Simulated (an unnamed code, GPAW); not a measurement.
# CdCl2 (model structure) sheet: optical absorption, part 2 of 2

Aim: how much light one layer of CdCl2 (model structure) absorbs, and at which energies. The structure is a model built here, which may or may not match a known phase. The cell is first relaxed with the unnamed code.

GPAW 26.7.0; DFT, PBE, plane-wave PAW (GPAW data sets), scalar-relativistic, RPA, optical limit.

So far: The structure; Relaxation.

## Step 3: Ground state

First the ground state: is it a metal or has it a gap?

This step: DFT, PBE, plane-wave PAW (GPAW data sets), scalar-relativistic, ground state (GPAW 26.7.0).

The cell differs from the one that the last finished run ended in (c 29.498 → 19.112 Å).

The input, gs.py:

```python
from ase import Atoms
from ase.dft.bandgap import bandgap
from gpaw import GPAW, PW, FermiDirac

atoms = Atoms(['Cd', 'Cl', 'Cl'],
              cell=[[3.904274087895, -0.000000003138, 0.000000000000],
                    [1.952137046665, 3.381200541886, 0.000000000000],
                    [0.000000000000, 0.000000000000, 19.111666670000]],
              scaled_positions=[[0.666666666667, 0.666666666667, 0.500000000000],
                                [1.000000000000, 0.000000000000, 0.575177668900],
                                [0.333333333333, 0.333333333333, 0.424822331100]],
              pbc=[True, True, False])
atoms.calc = GPAW(mode=PW(400), xc='PBE', kpts={'size': (7, 7, 1), 'gamma': True},
                  occupations=FermiDirac(0.05), maxiter=150, txt='gs.txt')
print('energy (eV)', atoms.get_potential_energy())
print('Fermi level (eV)', atoms.calc.get_fermi_level())
print('valence electrons', atoms.calc.get_number_of_electrons())
print('gap (eV)', bandgap(atoms.calc, output=None)[0])
print('direct gap (eV)', bandgap(atoms.calc, direct=True, output=None)[0])
atoms.calc.write('gs.gpw')
```

Launch:

```sh
> OMP_NUM_THREADS=1 python gs.py
```

Numbers of over 12 decimals in the logs are rounded to 6 here.

The program printed:

```text
__  _  _
 | _ |_)|_||  |
 |__||  | ||/\| - 26.7.0

Versions:
  Python: 3.12.14
  ASE:    3.29.0
  Numpy:  2.5.5
  Scipy:  1.18.1
  Libxc:  7.0.0

Input parameters:
  mode=PW(ecut=400.0),
  kpts=MonkhorstPack(size=(7, 7, 1), gamma=True),
  maxiter=150,
  occupations=Occupations(name='fermi-dirac', width=0.05, fixmagmom=False),
  xc=XC(name='PBE')

Diagonalizing LCAO Hamiltonian
Converting LCAO to pw mode

            ClCd

        Cl

Atoms  # Å, Bohr magnetons
|   | symbol |        x |         y |         z |    initial magnetic moments |
| 0 |     Cd | 3.904274 |  2.254134 |  9.555833 | ( 0.0000,  0.0000,  0.0000) |
| 1 |     Cl | 3.904274 | -0.000000 | 10.992604 | ( 0.0000,  0.0000,  0.0000) |
| 2 |     Cl | 1.952137 |  1.127067 |  8.119063 | ( 0.0000,  0.0000,  0.0000) |

Unit cell  # Å
| periodic |        x |         y |         z |   lengths |    angles |
|      yes | 3.904274 | -0.000000 |  0.000000 |  3.904274 | 90.000000 |
|      yes | 1.952137 |  3.381201 |  0.000000 |  3.904274 | 90.000000 |
|       no | 0.000000 |  0.000000 | 19.111667 | 19.111667 | 60.000000 |

Number of symmetries: 6
Symmetry operations  # r_c * U_cc + t_c -> r_c
|   | kind |            matrix            |
| 0 |  E   |  1, 0, 0,  0, 1, 0,  0, 0, 1 |
| 1 |  σ   |  1,-1, 0,  0,-1, 0,  0, 0, 1 |
| 2 |  σ   |  0, 1, 0,  1, 0, 0,  0, 0, 1 |
| 3 |  C3  |  0,-1, 0,  1,-1, 0,  0, 0, 1 |
| 4 |  C3  | -1, 1, 0, -1, 0, 0,  0, 0, 1 |
| 5 |  σ   | -1, 0, 0, -1, 1, 0,  0, 0, 1 |

BZ-sampling:
  Number of BZ points: 49
  Number of IBZ points: 8

  Monkhorst-Pack size: [7, 7, 1]
  Monkhorst-Pack shift: [0, 0, 0]

K-points  # in reciprocal-cell coordinates
|   |                                coordinates |     weight |
| 0 | (  0.00000000,   0.00000000,   0.00000000) | 0.02040816 |
| 1 | (  0.14285714,   0.14285714,   0.00000000) | 0.12244898 |
| 2 | (  0.28571429,   0.14285714,   0.00000000) | 0.12244898 |
| 3 | (  0.28571429,   0.28571429,   0.00000000) | 0.12244898 |
| 4 | (  0.42857143,  -0.28571429,   0.00000000) | 0.12244898 |
| 5 | (  0.42857143,  -0.14285714,   0.00000000) | 0.12244898 |
| 6 | (  0.42857143,   0.28571429,   0.00000000) | 0.24489796 |
| 7 | (  0.42857143,   0.42857143,   0.00000000) | 0.12244898 |

Plane wave coefficients: 4613
Cutoff: 400.0 eV

Spin-components: 1 (collinear spins)
Bands:           17
Projectors:      16
Spin-degeneracy: 2
Datatype:        complex128

Parallelization:
  kpt:    1
  domain: 1
  band:   1

Density:
  Valence electrons: 26.0
  Components: 1
  Grid points: [20 20 90]
  Charge: 0.0  # |e|

Potential:
  Grid points: [20 20 90]

species:
  Cd:
    name:    Cadmium
    id:
    Z:       48.0
    valence: 12
    core:    36
    charge:  0.0  # [|e|]
    compensation charges:
      type: gauss
      rc: 0.38  # [Å]
      lmax: 2
    cutoffs:
      filter: 2.12  # [Å]
      core: 2.62  # [Å]
    projectors
    | kind |    occ | energy [eV] | rcut [Å] |
    |   5s |  2.000 |      -5.655 |    1.191 |
    |   5p |  0.000 |      -1.186 |    1.228 |
    |   4d | 10.000 |     -11.739 |    1.164 |
    |    s |        |      21.556 |    1.191 |
    |    p |        |      26.026 |    1.228 |
    |    d |        |      15.473 |    1.164 |

    Using partial waves for Cd as LCAO basis

  Cl:
    name:    Chlorine
    id:
    Z:       17.0
    valence: 7
    core:    10
    charge:  0.0  # [|e|]
    compensation charges:
      type: gauss
      rc: 0.25  # [Å]
      lmax: 2
    cutoffs:
      filter: 1.40  # [Å]
      core: 1.49  # [Å]
    projectors
    | kind |    occ | energy [eV] | rcut [Å] |
    |   3s |  2.000 |     -20.689 |    0.794 |
    |   3p |  5.000 |      -8.594 |    0.794 |
    |    s |        |       6.523 |    0.794 |
    |    p |        |      18.617 |    0.794 |
    |    d |        |       0.000 |    0.794 |

    Using partial waves for Cl as LCAO basis

Reference energy: -177283.017128  # eV

eigensolver:
  PPCG
  Converge bands: occupied
  niter=2

density mixing:
  MSR1-Mixer
  Pratt-step length: 0.05
  Maximum mixing coefficient: 0.75
  Old densities: 10
  SVD Regularization: 0.005
  Good broyden scale: 1.0
  Trust region scale: 1.0
  Backstep threshold: 4.0
  History deletion threshold: 6.0
  Fourier metric: weight=20.0, sigma=0.015

occupation numbers:
  Fermi-Dirac:
    width: 0.0500  # eV

poisson solver:
  ecut: 3200.0  # eV

xc functional:
  name: PBE with 2 nearest neighbor stencil

convergence criteria:
- Maximum [total energy] change in last 3 cyles: 0.0005 eV / valence electron
- Maximum integral of absolute [dens]ity change: 0.0001 electrons / valence electron
- Maximum integral of absolute [eigenst]ate change: 4e-08 eV^2 / valence electron
maximum number of iterations: 150

SCF iterations
|iter     |      energy | eigst |  dens |
|iter:   1||   -8.350949 | -0.69 |       |
|iter:   2||   -8.206129 | -1.87 | -1.18 |
|iter:   3||   -7.697140 | -1.19 | -1.22 |
|iter:   4||   -7.689225 | -2.32 | -1.80 |
|iter:   5||   -7.689567c| -4.05 | -2.27 |
|iter:   6||   -7.689481c| -4.54 | -3.08 |
|iter:   7||   -7.689485c| -5.86 | -3.59 |
|iter:   8||   -7.689485c| -7.15 | -4.13c|
|iter:   9||   -7.689486c| -7.90c| -4.56c|

Converged in 9 steps
Energy contributions relative to reference atoms: (reference = -177283.017128)

Energy contributions:
  Kinetic:          22.664303
  Coulomb:         -20.824694
  Zero:              0.116750
  External:          0.000000
  Xc:               -9.645845
  Entropy:          -0.000000
  Spinorbit:         0.000000
  ----------------------------
  Free energy:      -7.689486
  Extrapolated:     -7.689486

dipole moment: (-20.836242, -12.029810, -0.000017)  # |e|*Ang

Fermi level: -3.045
Eigenvalues  # (at kpt = [0.000, 0.000, 0.000])
| band index |      eig [eV] | occ [0-2] |
|          0 |       -18.681 |     2.000 |
|        ... |               |           |
|          5 |       -11.189 |     2.000 |
|          6 |       -11.189 |     2.000 |
|          7 |        -7.737 |     2.000 |
|          8 |        -5.839 |     2.000 |
|          9 |        -5.824 |     2.000 |
|         10 |        -5.824 |     2.000 |
|         11 |        -5.295 |     2.000 |
|         12 |        -5.295 |     2.000 |
|         13 |        -1.410 |     0.000 |
|         14 |         0.927 |     0.000 |
|         15 |         2.495 |     0.000 |
|         16 |         2.947 |     0.000 |

Gap: 3.885 eV
Transition (v -> c):
  (s=0, k=0, n=12, [0.00, 0.00, 0.00]) -> (s=0, k=0, n=13, [0.00, 0.00, 0.00])
No difference between direct/indirect transitions
vacuum-level: 2.740  # V

--- standard output ---
energy (eV) -7.689486
Fermi level (eV) -3.044522
valence electrons 26.0
gap (eV) 3.885024
direct gap (eV) 3.885024
```

Numbers from this step:

- energy: -7.689 eV
- Fermi energy: -3.045 eV
- gap on the k-mesh: 3.885 eV
- direct gap on the mesh: 3.885 eV
- electrons: 26

There is a gap, 3.89 eV on this mesh (points off the mesh can give less), so no carriers' term is needed.

## Step 4: Bands for the response

At the fixed density, many empty bands are solved on the mesh of the response, since the spectrum sums over them.

This step: DFT, PBE, plane-wave PAW (GPAW data sets), scalar-relativistic, bands at fixed density (GPAW 26.7.0).

The input, nscf.py:

```python
from ase.dft.bandgap import bandgap
from gpaw import GPAW, FermiDirac

calc = GPAW('gs.gpw').fixed_density(kpts={'size': (24, 24, 1), 'gamma': True}, nbands=59, convergence={'bands': 53},
                                    occupations=FermiDirac(0.001), txt='nscf.txt')
print('gap (eV)', bandgap(calc, output=None)[0])
print('direct gap (eV)', bandgap(calc, direct=True, output=None)[0])
print('top band over the Fermi level (eV)', min(calc.get_eigenvalues(kpt=k)[52] for k in range(len(calc.get_ibz_k_points()))) - calc.get_fermi_level())
calc.write('full.gpw', mode='all')
```

Launch:

```sh
> OMP_NUM_THREADS=1 python nscf.py
```

The program printed:

```text
Diagonalizing LCAO Hamiltonian
Converting LCAO to pw mode
convergence criteria:
- Maximum integral of absolute [eigenst]ate change: 4e-08 eV^2 / valence electron
maximum number of iterations: 150

SCF iterations
|iter     |      energy | eigst |  dens |
|iter:   1||             | +3.48 |       |
|iter:   2||             | +2.13 |       |
|iter:   3||             | +1.21 |       |
|iter:   4||             | +0.10 |       |
|iter:   5||             | -0.89 |       |
|iter:   6||             | -1.74 |       |
|iter:   7||             | -2.51 |       |
|iter:   8||             | -3.24 |       |
|iter:   9||             | -3.94 |       |
|iter:  10||             | -4.62 |       |
|iter:  11||             | -5.28 |       |
|iter:  12||             | -5.93 |       |
|iter:  13||             | -6.56 |       |
|iter:  14||             | -7.08 |       |
|iter:  15||             | -7.52c|       |
SCF steps: 15
  __  _  _
 | _ |_)|_||  |
 |__||  | ||/\| - 26.7.0

Versions:
  Python: 3.12.14
  ASE:    3.29.0
  Numpy:  2.5.5
  Scipy:  1.18.1
  Libxc:  7.0.0

Input parameters:
  mode=PW(ecut=400.0),
  convergence={'bands': 53},
  gpts=array([20, 20, 90]),
  kpts=MonkhorstPack(size=(24, 24, 1), gamma=True),
  maxiter=150,
  nbands=59,
  occupations=Occupations(name='fermi-dirac', width=0.001, fixmagmom=False),
  parallel={},
  xc=XC(name='PBE')

--- standard output ---
gap (eV) 3.885024
direct gap (eV) 3.885024
top band over the Fermi level (eV) 18.356952
```

## Step 5: Dielectric function, RPA

Local fields let the induced charge screen the field inside the cell, which as a rule lowers ε, most along directions where the density is uneven.

This step: DFT, PBE, plane-wave PAW (GPAW data sets), scalar-relativistic, RPA, optical limit (GPAW 26.7.0).

The input, df.py:

```python
from gpaw.response.df import DielectricFunction

df = DielectricFunction('full.gpw', frequencies={'type': 'nonlinear', 'domega0': 0.03, 'omega2': 8},
                        ecut=80,
                        eta=0.1,
                        nbands=53,
                        truncation='2D',
                        txt='df.txt')
for direction in ['x', 'z']:
    df.get_polarizability(xc='RPA', direction=direction, filename=f'df_{direction}.csv')
```

Launch:

```sh
> OMP_NUM_THREADS=1 python df.py
```

The program printed:

```text
Using integrator: PointIntegrator
NonLinearFrequencyDescriptor(from 0.000 to 35.512 eV, 418 points)
Nonperiodic BCs:  [False False  True]
Using integrator: PointIntegrator
NonLinearFrequencyDescriptor(from 0.000 to 35.512 eV, 418 points)
Nonperiodic BCs:  [False False  True]

Calculating chi0 body with:
    Ground state adapter containing:
    Number of spins: 1
    Number of kpoints: 576
    Number of irreducible kpoints: 61
    Number of completely occupied states: 13
    Number of partially occupied states: 13

    Linear response parametrization:
    q_c: [0.0, 0.0, 0.0]
    Number of frequency points: 418
    Planewave cutoff: 80.0
    Number of bands: 53
    Number of planewaves: 393
    Broadening (eta): 0.1

Integrating chi0 body.

Symmetries of q_c:
    Direct symmetries (Uq -> q): 6
    Indirect symmetries (TUq -> q): 6
In total 12 allowed symmetries.

61 groups of equivalent kpoints. 89.409722% reduction.

Integral kind: spectral function

Calculating chi0 optical extensions with:
    Ground state adapter containing:
    Number of spins: 1
    Number of kpoints: 576
    Number of irreducible kpoints: 61
    Number of completely occupied states: 13
    Number of partially occupied states: 13

    Linear response parametrization:
    Number of frequency points: 418
    Planewave cutoff: 80.0
    Number of bands: 53
    Number of planewaves: 393
    Broadening (eta): 0.1
Integrating chi0 head and wings.

Symmetries of q_c:
    Direct symmetries (Uq -> q): 6
    Indirect symmetries (TUq -> q): 6
In total 12 allowed symmetries.

61 groups of equivalent kpoints. 89.409722% reduction.

Integral kind: spectral function wings
```

This step gave:

- static polarisability along x: 1.084 Å
- strongest absorbance peak: 7.255 eV
- peak absorbance: 15.87 %

Some rows of df_x.csv (energy; Re and Im without local fields; Re and Im with them):

```text
0.000000, 1.308645, -0.000000, 1.084076, -0.000000
0.460735, 1.313773, 0.002241, 1.088257, 0.001827
0.943989, 1.330563, 0.004760, 1.101947, 0.003882
1.451455, 1.362214, 0.007828, 1.127775, 0.006391
1.984998, 1.414345, 0.011947, 1.170374, 0.009771
2.546682, 1.497623, 0.018231, 1.238589, 0.014958
3.138794, 1.635741, 0.029938, 1.352235, 0.024716
3.763875, 1.903886, 0.065584, 1.575263, 0.055207
4.424758, 2.537990, 0.651262, 2.108477, 0.546304
5.124608, 2.062860, 1.118192, 1.621424, 0.989697
5.866977, 2.796298, 1.793813, 2.148580, 1.180536
6.655862, 1.212417, 2.104366, 1.082429, 1.739920
7.495775, -1.000798, 2.038457, -1.202159, 2.239230
8.391833, 0.365478, 1.107590, -0.056043, 0.922974
9.349861, 0.405302, 1.806376, 0.143373, 1.103015
10.376517, -0.295961, 1.750812, -0.133047, 1.095872
11.479449, -0.859512, 1.265382, -0.409056, 1.054578
12.667487, -0.401060, 0.977145, -0.157368, 0.652832
13.950874, -0.545972, 0.661730, -0.347334, 0.552361
15.341572, -0.432346, 0.626637, -0.234382, 0.472333
16.853625, -0.559690, 0.380489, -0.390094, 0.345775
```

The absorbance of the free sheet, E ∥ x has structure finer than the step of the table below, so its rows give means over 0.5 eV, whole bins alone (the curve runs from 0 to 18.3 eV). Peaks (eV: height): 7.27: 15.8, 9.89: 8.35, 13.08: 6.78.

Values under the direct gap are tails of Lorentzian lines. The absorbance of the free sheet, E ∥ x by photon energy; means over each step:

```
photon energy (eV)  absorbance of the free sheet, E ∥ x (%)
               0.5                                   6.9e-4
               1.0                                  0.00271
               1.5                                  0.00647
               2.0                                   0.0128
               2.5                                   0.0233
               3.0                                   0.0423
               3.5                                   0.0852
               4.0                                    0.297
               4.5                                     1.78
               5.0                                     2.86
               5.5                                     2.94
               6.0                                     5.81
               6.5                                     7.28
               7.0                                     9.51
               7.5                                     10.6
               8.0                                     5.40
               8.5                                     4.65
               9.0                                     5.26
               9.5                                     6.22
              10.0                                     7.61
              10.5                                     6.63
              11.0                                     7.06
              11.5                                     6.96
              12.0                                     5.55
              12.5                                     4.87
              13.0                                     6.36
              13.5                                     5.35
              14.0                                     4.58
              14.5                                     4.50
              15.0                                     4.56
              15.5                                     4.88
              16.0                                     5.92
              16.5                                     4.08
              17.0                                     3.40
              17.5                                     3.00
              18.0                                     2.84
```

The Im polarisability per area has structure finer than the step of the table below, so its rows give means over 1 eV, whole bins alone (the curve runs from 0 to 18.3 eV). Peaks (eV: height): E ∥ x 6.3: 2.23, 7.3: 4.11, 9.9: 1.45; E ∥ z 12.3: 0.231, 14.3: 0.430, 18.0: 0.624.

Values under the direct gap are tails of Lorentzian lines. The Im polarisability per area by photon energy; means over each step:

```
photon energy (eV)  E ∥ x (Å)  E ∥ z (Å)
                 1    0.00420     2.8e-4
                 2     0.0101     6.0e-4
                 3     0.0229    0.00109
                 4      0.178    0.00356
                 5      0.874     0.0274
                 6       1.55     0.0271
                 7       2.46     0.0236
                 8       1.23     0.0973
                 9      0.977      0.128
                10       1.20      0.115
                11       1.08      0.149
                12      0.781      0.182
                13      0.752      0.194
                14      0.545      0.378
                15      0.499      0.330
                16      0.558      0.282
                17      0.326      0.402
```

The Re polarisability per area by photon energy:

```
photon energy (eV)  E ∥ x (Å)  E ∥ z (Å)
               0.0       1.08      0.295
               0.5       1.09      0.296
               1.0       1.10      0.297
               1.5       1.13      0.298
               2.0       1.17      0.301
               2.5       1.23      0.304
               3.0       1.32      0.309
               3.5       1.46      0.315
               4.0       1.72      0.325
               4.5       2.04      0.340
               5.0       1.66      0.343
               5.5       1.72      0.321
               6.0       2.21      0.349
               6.5       1.05      0.344
               7.0       1.77      0.368
               7.5      -1.19      0.419
               8.0     -0.396      0.415
               8.5    -0.0402      0.373
               9.0      0.210      0.386
               9.5      0.183      0.347
              10.0     -0.132      0.373
              10.5     -0.150      0.388
              11.0    -0.0152      0.399
              11.5     -0.420      0.381
              12.0     -0.358      0.419
              12.5     -0.259      0.363
              13.0     -0.220      0.492
              13.5     -0.452      0.513
              14.0     -0.346      0.434
              14.5     -0.282      0.302
              15.0     -0.262      0.265
              15.5     -0.192      0.279
              16.0     -0.357      0.339
              16.5     -0.430      0.386
              17.0     -0.368      0.424
              17.5     -0.302      0.400
              18.0     -0.278      0.210
```

## Step 6: Outcome

* static polarisability along x: 1.08 Å
* strongest absorbance peak: 7.26 eV
* peak absorbance: 15.9 %

In words: At this level (PBE, RPA) the CdCl2 sheet has a static in-plane polarisability of 1.08 Å and absorbs 0.0 % of green light at normal incidence. In the base run the highest peak of the absorbance is 15.9 % of normally incident light, at 7.26 eV (E ∥ x, up to 18 eV). On the mesh the gap is 3.89 eV and the least direct gap 3.89 eV. Excitons and phonon-assisted transitions are missing; PBE gaps are as a rule too small, which pulls the onset down and the polarisability up. The sum runs over mesh points, so small or evenly spaced maxima can still be ripples of the mesh. The curves end at 18 eV, about where the summed bands run out. GPAW gives the polarisability directly, with the Coulomb interaction cut off across the sheet. In this version of GPAW the matrix elements of the optical limit are incomplete, which can lower ε − 1 by up to a tenth where first-row anions or d states rule, and shift it by more in d metals.

[Machine, clock and banner lines and Python warnings are left out of the logs.]

[Logs are printed without paths, hosts, clocks, repeated set-up lines and the standing remarks that a program may print on its own settings, such as how far it seeks lower states.]

[Hosts, paths, dates, database ids (printed as entryN), source tags and the programs' standing remarks are cut or masked in the printed files.]
